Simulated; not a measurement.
# TiC (Fm-3m): mode 4 T1u against volume, fitted and tested on a withheld row

The database entry behind the starting cell differs from later determinations by our own check (0.1 to 0.3 % short, probably kX units), so it need not match the best structure at ambient conditions.

System: TiC (Fm-3m), 1 C and 1 Ti in the cell. From the study “TiC (Fm-3m): zone-centre modes under pressure”.

Method: DFT LDA, scalar-relativistic, plane waves, PAW; PAW set soft_1. Settings shared by all rows: cutoff 420 eV. These are harmonic frequencies at zero temperature: anharmonic shifts, linewidths and thermal expansion are left out. The PAW files were made for PBE; the program adapts parts of them to the functional of the run, but their partial waves stay those of PBE, an approximation that was not tested in this session. Only the zone centre was solved, so an instability at another wavevector cannot show here.

Each mode is tracked from rest by its pattern, and modes that stay within 0.3 cm⁻¹ of each other stand once; shape and atoms are relaxed in each cell where symmetry leaves them free; all runs use 16×16×16 k points and Methfessel-Paxton smearing of 0.2 eV.

The table, with one value held back:

| volume (Å³/atom) | mode 4 T1u (cm⁻¹) |
| --- | --- |
| 8.7023 | 663.3 |
| 8.8957 | 640.6 |
| 9.0891 | 618.5 |
| 9.2825 | 596.8 |
| 9.4758 | 575.6 |
| 9.5725 | ? |
| 9.6692 | 554.9 |
| 9.8626 | 534.6 |
| 10.056 | 514.7 |
| 10.249 | 495.2 |

**Question.** What mode 4 T1u should the row at volume = 9.5725 Å³/atom hold? Fit a suitable law to the other rows.

**Law.** A mode obeys ln ω = const − γ ln V where its Grüneisen parameter γ is constant; over this range γ drifts, so a cubic in u = ln(V/9.5725) is fitted. In symbols, ln ω = c0 + c1 u + c2 u² + c3 u³, with mode 4 T1u in cm⁻¹.

**Fit.** Least squares on 9 rows gives c0 = 6.3372, c1 = -1.8163, c2 = -1.6205 and c3 = -1.8688.

| volume (Å³/atom) | ln ω | computed | fit | computed − fit |
| --- | --- | --- | --- | --- |
| 8.7023 | 6.4972 | 663.3 | 663.28 | 0.02 |
| 8.8957 | 6.4624 | 640.6 | 640.60 | 0.00 |
| 9.0891 | 6.4273 | 618.5 | 618.46 | 0.04 |
| 9.2825 | 6.3916 | 596.8 | 596.81 | -0.01 |
| 9.4758 | 6.3554 | 575.6 | 575.64 | -0.04 |
| 9.6692 | 6.3188 | 554.9 | 554.89 | 0.01 |
| 9.8626 | 6.2815 | 534.6 | 534.58 | 0.02 |
| 10.056 | 6.2436 | 514.7 | 514.68 | 0.02 |
| 10.249 | 6.2050 | 495.2 | 495.23 | -0.03 |

At u = 0 the slope gives γ = −c1 = 1.82, and γ changes by −2 c2 = 3.24 per unit of ln V.

**Prediction.** At volume = 9.5725 Å³/atom, the fit gives ln ω = 6.3372, so the law predicts 565.21 cm⁻¹. The computed value is 565.2 cm⁻¹, within one unit of its last digit of the prediction. The row lies between fitted rows, so this is an interpolation.

Measured cost of this study's runs, whether or not they are used above (LDA, TiC, 2 atoms, cutoff 420 eV), all on 4 threads of AMD EPYC 7B13 (Zen 3), shared host:

| run | k-mesh | runs | wall time |
| --- | --- | --- | --- |
| cell relaxation | 8×8×8 | 1 | 1.1 s |
| cell relaxation | 16×16×16 | 2 | 1.4 to 1.6 s each |
| DFPT phonons | 16×16×16 | 10 | 4.9 to 6 s each |
| SCF | 16×16×16 | 9 | 0.62 to 0.75 s each |

[Hosts, paths, dates, database ids (printed as entryN), source tags and the programs' standing remarks are cut or masked in the printed files.]
